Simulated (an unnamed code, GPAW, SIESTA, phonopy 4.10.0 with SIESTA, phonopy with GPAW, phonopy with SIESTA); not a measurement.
# SrTiO3 (Tausonite): zone-centre modes from displaced atoms, part 2 of 2

Wanted: relaxed cell and Γ modes of SrTiO3 (Tausonite), from more than one program.

GPAW 26.7.0; DFT LDA, scalar-relativistic, plane waves, GPAW PAW setups (first level; the others are named where they enter).

So far. Step 2 (A probe with smearing): A gap of 1.8 eV opens on this mesh, so the crystal is taken as an insulator; the start stands at -7.3 GPa. Step 5 (From forces to phonons, GPAW LDA (own cell)): The lowest optical mode at Γ lies at 5 cm⁻¹.

**7. Forces on displaced atoms, SIESTA LDA DZP (own cell)**

Level of this step: DFT LDA, numerical atomic orbitals (DZP), PseudoDojo norm-conserving pseudopotentials converted to PSML (SIESTA).

The input, forces.py:

```python
import os
import numpy as np
from ase.io import read, write
from ase.units import Rydberg
from ase.calculators.siesta import Siesta
from ase.calculators.siesta.parameters import Species
from glob import glob

def calculator(label):
    return Siesta(label='siesta', directory=label, command='mpirun -n 4 siesta < PREFIX.fdf > PREFIX.out', xc='PW92', basis_set='DZP',
                  energy_shift=0.005 * Rydberg, mesh_cutoff=800 * Rydberg, spin='non-polarized', pseudo_path=os.path.abspath('pseudo'), symlink_pseudos=True,
                  species=[Species(symbol=e, basis_set='DZP', pseudopotential=e + '.psml') for e in ['Sr', 'Ti', 'O']],
                  fdf_arguments={'kgrid.MonkhorstPack': ['6 0 0 0.0', '0 6 0 0.0', '0 0 6 0.0'], 'SCF.DM.Tolerance': 1e-6, 'MaxSCFIterations': 200, 'SCF.MustConverge': True,
                                 'ElectronicTemperature': '0.01 eV', 'SCF.Mixer.Weight': 0.2, 'SCF.Mixer.History': 8, 'Diag.ParallelOverK': True,
                                 'Grid.CellSampling': ['0.5 0.5 0.0', '0.5 0.0 0.5', '0.0 0.5 0.5']})

forces = []
for name in sorted(glob('POSCAR-*')):
    atoms = read(name, format='vasp')
    atoms.calc = calculator(name.replace('POSCAR', 'disp'))
    forces.append(atoms.get_forces())
    print(name, 'energy', round(atoms.get_potential_energy(), 6), 'eV  largest force', round(float(abs(forces[-1]).max()), 5), 'eV/A', flush=True)
np.save('forces.npy', np.array(forces))
```

The input, POSCAR:

```
Sr Ti O 
 1.0000000000000000
     3.8758678999999998    0.0000000000000000    0.0000000000000000
     0.0000000000000000    3.8758678999999998    0.0000000000000000
     0.0000000000000000    0.0000000000000000    3.8758678999999998
 Sr  Ti  O  
   1   1   3
Direct
  0.5000000000000000  0.5000000000000000  0.5000000000000000
  0.0000000000000000  0.0000000000000000  0.0000000000000000
  0.5000000000000000  0.0000000000000000  0.0000000000000000
  0.0000000000000000  0.5000000000000000  0.0000000000000000
  0.0000000000000000  0.0000000000000000  0.5000000000000000
```

The input, displace.py:

```python
import phonopy
from phonopy.interface.calculator import read_crystal_structure, write_supercells_with_displacements

cell, info = read_crystal_structure('POSCAR', interface_mode='vasp')
ph = phonopy.Phonopy(cell, supercell_matrix=[1, 1, 1], primitive_matrix='P')
ph.generate_displacements(distance=0.02)
write_supercells_with_displacements('vasp', ph.supercell, ph.supercells_with_displacements)
ph.save('phonopy_disp.yaml')
print(len(ph.supercells_with_displacements), 'displaced supercells of', len(ph.supercell), 'atoms')
```

On the command line:

```bash
python displace.py
python forces.py
```

The log of the run:

```text
POSCAR-001 energy -3902.452895 eV  largest force 0.10811 eV/A
POSCAR-002 energy -3902.453613 eV  largest force 0.06316 eV/A
POSCAR-003 energy -3902.452254 eV  largest force 0.17854 eV/A
```

Worked out from the results:

```
net force left over, by displaced cell : 4.00e-4, 9.20e-4, 2.20e-4 eV/Å
```

The largest force components lie between 0.063 and 0.18 eV/Å.

**8. From forces to phonons, SIESTA LDA DZP (own cell)**

The input, phonons.py:

```python
import numpy as np
import phonopy

ph = phonopy.load('phonopy_disp.yaml', produce_fc=False, is_nac=False)
f = np.load('forces.npy')
ph.forces = f - f.mean(axis=1, keepdims=True)
ph.produce_force_constants()
ph.symmetrize_force_constants()
ph.run_qpoints([[0, 0, 0]])
print('THz', np.round(ph.qpoints.frequencies[0], 3))
ph.set_irreps([0, 0, 0], degeneracy_tolerance=0.05)
ph.show_irreps()
```

On the command line:

```bash
python phonons.py
```

The log of the run:

```text
THz [-0.972 -0.972 -0.972 -0.    -0.     0.     5.387  5.387  5.387  7.487
  7.487  7.487 16.589 16.589 16.589]

-------------------------------
  Irreducible representations
-------------------------------
q-point: [0. 0. 0.]
Point group: m-3m
Point group at q-point: m-3m

Original rotation matrices:

     1         2         3         4         5         6
 --------  --------  --------  --------  --------  --------
  1  0  0  -1  0  0   0 -1  0   0  1  0  -1  0  0   1  0  0
  0  1  0   0 -1  0   1  0  0  -1  0  0   0 -1  0   0  1  0
  0  0  1   0  0 -1   0  0  1   0  0 -1   0  0  1   0  0 -1

     7         8         9        10        11        12
 --------  --------  --------  --------  --------  --------
  0  1  0   0 -1  0   1  0  0  -1  0  0   0 -1  0   0  1  0
 -1  0  0   1  0  0   0 -1  0   0  1  0  -1  0  0   1  0  0
  0  0  1   0  0 -1   0  0 -1   0  0  1   0  0 -1   0  0  1

    13        14        15        16        17        18
 --------  --------  --------  --------  --------  --------
 -1  0  0   1  0  0   0  1  0   0 -1  0   0  0  1   0  0 -1
  0  1  0   0 -1  0   1  0  0  -1  0  0   1  0  0  -1  0  0
  0  0 -1   0  0  1   0  0 -1   0  0  1   0  1  0   0 -1  0

    19        20        21        22        23        24
 --------  --------  --------  --------  --------  --------
  0  0  1   0  0 -1   0  0  1   0  0 -1   0  0  1   0  0 -1
  0 -1  0   0  1  0  -1  0  0   1  0  0   0  1  0   0 -1  0
  1  0  0  -1  0  0   0 -1  0   0  1  0  -1  0  0   1  0  0

    25        26        27        28        29        30
 --------  --------  --------  --------  --------  --------
  0  0 -1   0  0  1   0  0 -1   0  0  1   0  0 -1   0  0  1
  1  0  0  -1  0  0   0 -1  0   0  1  0  -1  0  0   1  0  0
  0 -1  0   0  1  0  -1  0  0   1  0  0   0  1  0   0 -1  0

    31        32        33        34        35        36
 --------  --------  --------  --------  --------  --------
  0  0 -1   0  0  1   0  1  0   0 -1  0   1  0  0  -1  0  0
[...]
37        38        39        40        41        42
 --------  --------  --------  --------  --------  --------
[...]
43        44        45        46        47        48
 --------  --------  --------  --------  --------  --------
[...]
Transformation matrix:

 1.000  0.000  0.000
 0.000  1.000  0.000
 0.000  0.000  1.000

Rotation matrices after transformation matrix:

     E         i        C4        S4       C4^2       sgh
 --------  --------  --------  --------  --------  --------
[...]
C4        S4       C4^2       sgh       C2        sgd
 --------  --------  --------  --------  --------  --------
[...]
C4^2       sgh       C2        sgd       C3        S6
 --------  --------  --------  --------  --------  --------
[...]
C2        sgd       C3        S6        C4        S4
 --------  --------  --------  --------  --------  --------
[...]
C3        S6        C2        sgd       C3        S6
 --------  --------  --------  --------  --------  --------
[...]
C4        S4        C3        S6        C4        S4
 --------  --------  --------  --------  --------  --------
[...]
0  1  0   0 -1  0   0  0  1   0  0 -1   0  0  1   0  0 -1
  1  0  0  -1  0  0   1  0  0  -1  0  0   0 -1  0   0  1  0

    C3        S6        C2        sgd       C3        S6
 --------  --------  --------  --------  --------  --------
  0 -1  0   0  1  0  -1  0  0   1  0  0   0 -1  0   0  1  0
  0  0  1   0  0 -1   0  0  1   0  0 -1   0  0 -1   0  0  1
 -1  0  0   1  0  0   0  1  0   0 -1  0   1  0  0  -1  0  0

    C2        sgd       C3        S6        C4        S4
 --------  --------  --------  --------  --------  --------
 -1  0  0   1  0  0   0  1  0   0 -1  0   1  0  0  -1  0  0
  0  0 -1   0  0  1   0  0 -1   0  0  1   0  0 -1   0  0  1
  0 -1  0   0  1  0  -1  0  0   1  0  0   0  1  0   0 -1  0

Character table:

  1 (  -0.972): T1u
    ( 3,   0.0) ( 3, 180.0) ( 1,   0.0) ( 1, 180.0) ( 1, 180.0) ( 1,   0.0)
    ( 1,   0.0) ( 1, 180.0) ( 1, 180.0) ( 1,   0.0) ( 1, 180.0) ( 1,   0.0)
    ( 1, 180.0) ( 1,   0.0) ( 1, 180.0) ( 1,   0.0) ( 0,   0.0) ( 0,   0.0)
    ( 1, 180.0) ( 1,   0.0) ( 0,   0.0) ( 0,   0.0) ( 1,   0.0) ( 1, 180.0)
    ( 0,   0.0) ( 0,   0.0) ( 1, 180.0) ( 1,   0.0) ( 0,   0.0) ( 0,   0.0)
    ( 1,   0.0) ( 1, 180.0) ( 0,   0.0) ( 0,   0.0) ( 1,   0.0) ( 1, 180.0)
    ( 0,   0.0) ( 0,   0.0) ( 1, 180.0) ( 1,   0.0) ( 0,   0.0) ( 0,   0.0)
    ( 1, 180.0) ( 1,   0.0) ( 0,   0.0) ( 0,   0.0) ( 1,   0.0) ( 1, 180.0)

  4 (  -0.000): T1u
    ( 3,   0.0) ( 3, 180.0) ( 1,   0.0) ( 1, 180.0) ( 1, 180.0) ( 1,   0.0)
    ( 1,   0.0) ( 1, 180.0) ( 1, 180.0) ( 1,   0.0) ( 1, 180.0) ( 1,   0.0)
    ( 1, 180.0) ( 1,   0.0) ( 1, 180.0) ( 1,   0.0) ( 0,   0.0) ( 0,   0.0)
    ( 1, 180.0) ( 1,   0.0) ( 0,   0.0) ( 0,   0.0) ( 1,   0.0) ( 1, 180.0)
    ( 0,   0.0) ( 0,   0.0) ( 1, 180.0) ( 1,   0.0) ( 0,   0.0) ( 0,   0.0)
    ( 1,   0.0) ( 1, 180.0) ( 0,   0.0) ( 0,   0.0) ( 1,   0.0) ( 1, 180.0)
    ( 0,   0.0) ( 0,   0.0) ( 1, 180.0) ( 1,   0.0) ( 0,   0.0) ( 0,   0.0)
    ( 1, 180.0) ( 1,   0.0) ( 0,   0.0) ( 0,   0.0) ( 1,   0.0) ( 1, 180.0)

  7 (   5.387): T1u
[...]
10 (   7.487): T2u
[...]
13 (  16.589): T1u
    ( 3,   0.0) ( 3, 180.0) ( 1,   0.0) ( 1, 180.0) ( 1, 180.0) ( 1,   0.0)
    ( 1,   0.0) ( 1, 180.0) ( 1, 180.0) ( 1,   0.0) ( 1, 180.0) ( 1,   0.0)
    ( 1, 180.0) ( 1,   0.0) ( 1, 180.0) ( 1,   0.0) ( 0,   0.0) ( 0,   0.0)
    ( 1, 180.0) ( 1,   0.0) ( 0,   0.0) ( 0,   0.0) ( 1,   0.0) ( 1, 180.0)
    ( 0,   0.0) ( 0,   0.0) ( 1, 180.0) ( 1,   0.0) ( 0,   0.0) ( 0,   0.0)
    ( 1,   0.0) ( 1, 180.0) ( 0,   0.0) ( 0,   0.0) ( 1,   0.0) ( 1, 180.0)
    ( 0,   0.0) ( 0,   0.0) ( 1, 180.0) ( 1,   0.0) ( 0,   0.0) ( 0,   0.0)
    ( 1, 180.0) ( 1,   0.0) ( 0,   0.0) ( 0,   0.0) ( 1,   0.0) ( 1, 180.0)
```

Worked out from the results:

```
highest optical zone-centre mode (no LO-TO term) : 553.4 cm⁻¹
lowest optical zone-centre mode                  : -32.41 cm⁻¹
```

No LO-TO term; unit eigenvectors of the mass-weighted matrix. The modes at Γ (shares of kinetic energy by element, %) (negative means imaginary):

| mode | frequency (cm⁻¹) | symmetry | Sr % | Ti % | O % |
| --- | --- | --- | --- | --- | --- |
| 1 | -32.4 | T1u | 1 | 41 | 58 |
| 2 | -32.4 | T1u | 1 | 41 | 58 |
| 3 | -32.4 | T1u | 1 | 41 | 58 |
| 4 | 0.0 | T1u | 48 | 26 | 26 |
| 5 | 0.0 | T1u | 48 | 26 | 26 |
| 6 | 0.0 | T1u | 48 | 26 | 26 |
| 7 | 179.7 | T1u | 51 | 33 | 16 |
| 8 | 179.7 | T1u | 51 | 33 | 16 |
| 9 | 179.7 | T1u | 51 | 33 | 16 |
| 10 | 249.7 | T2u | 0 | 0 | 100 |
| 11 | 249.7 | T2u | 0 | 0 | 100 |
| 12 | 249.7 | T2u | 0 | 0 | 100 |
| 13 | 553.4 | T1u | 0 | 0 | 100 |
| 14 | 553.4 | T1u | 0 | 0 | 100 |
| 15 | 553.4 | T1u | 0 | 0 | 100 |

Displacements in mode 2 (-32.4 cm⁻¹), the largest set to 1:
```
Sr1  0.01  0.00  0.09
Ti2  0.07  0.05  0.82
O3  -0.08 -0.06 -1.00
O4  -0.09 -0.05 -1.00
O5  -0.09 -0.06 -0.92
```

Displacements in mode 9 (179.7 cm⁻¹), the largest set to 1:
```
Sr1  0.36  0.92  0.32
Ti2 -0.39 -1.00 -0.34
O3  -0.24 -0.72 -0.25
O4  -0.28 -0.62 -0.25
O5  -0.28 -0.72 -0.21
```

The highest optical mode goes from 555.9 cm⁻¹ in the first level to 553.4 cm⁻¹, in a cell 1.1 % larger, which alone would push it that way. An imaginary mode of 32i cm⁻¹ appears.

**9. The two compared: GPAW LDA 600 (own cell) and SIESTA LDA DZP (own cell)**

Both runs label their modes, so like is set beside like.

Numbers from this step:

```
root-mean-square difference : 22.56 cm⁻¹
largest difference          : 37.3 cm⁻¹
```

Optical modes, paired by symmetry label. Frequencies side by side, by row:

```csv
q (reciprocal lattice),mode,GPAW LDA 600 (own cell) (cm⁻¹),SIESTA LDA DZP (own cell) (cm⁻¹)
0 0 0,4,4.9,-32.4
0 0 0,5,4.9,-32.4
0 0 0,6,4.9,-32.4
0 0 0,7,168.6,179.7
0 0 0,8,168.6,179.7
0 0 0,9,168.6,179.7
0 0 0,10,227,249.7
0 0 0,11,227,249.7
0 0 0,12,227,249.7
0 0 0,13,555.9,553.4
0 0 0,14,555.9,553.4
0 0 0,15,555.9,553.4
```

The largest difference on the solved modes is 37.3 cm⁻¹, 6.7 % of the first level's highest frequency, on a mode that goes from 5 to 32i cm⁻¹.

**10. All levels side by side**

Results are set side by side.

Optical modes at the zone centre, no LO-TO term. Levels:

```csv
level,volume (Å³/atom),highest (cm⁻¹),median (cm⁻¹),lowest optical (cm⁻¹),imaginary modes
GPAW LDA 600 (own cell),11.52,555.9,197.8,4.9,0
SIESTA LDA DZP (own cell),11.64,553.4,214.7,-32.4,3
```

The highest mode spans 553.4 to 555.9 cm⁻¹ over the rows.

**11. What came out**

```json
{
  "space group after relaxation": "Pm-3m",
  "highest and lowest optical mode, GPAW LDA 600 (own cell)": "556 and 5 cm⁻¹",
  "highest and lowest optical mode, SIESTA LDA DZP (own cell)": "553 and -32 cm⁻¹",
  "highest optical zone-centre mode (no LO-TO term) (first level)": "555.9 cm⁻¹"
}
```

**Reading.** With GPAW LDA the optical modes of SrTiO3 (Tausonite) at the zone centre run from 5 to 556 cm⁻¹, so it is stable at Γ. Without the LO-TO term the highest polar mode is the transverse one. Each in its own relaxed cell, SIESTA LDA DZP misses GPAW LDA 600 by 4.1 % of its highest frequency (root mean square). Imaginary modes count as negative numbers here; near zero a small change of the force constants moves a frequency far, so these shares overstate differences in soft modes and another measure could rank the levels otherwise. Only SIESTA LDA DZP (own cell) has imaginary modes at the zone centre. No LO-TO term was added to the displaced-cell results, so polar modes near Γ lack their splitting. These are harmonic frequencies at zero temperature: anharmonic shifts and linewidths and thermal expansion are left out.

[Host names and launcher messages were left out of these logs when they were recorded.]

[Logs are printed without paths, hosts, clocks, repeated set-up lines and the standing remarks that a program may print on its own settings, such as how far it seeks lower states.]

[Hosts, paths, dates, database ids (printed as entryN), source tags and the programs' standing remarks are cut or masked in the printed files.]
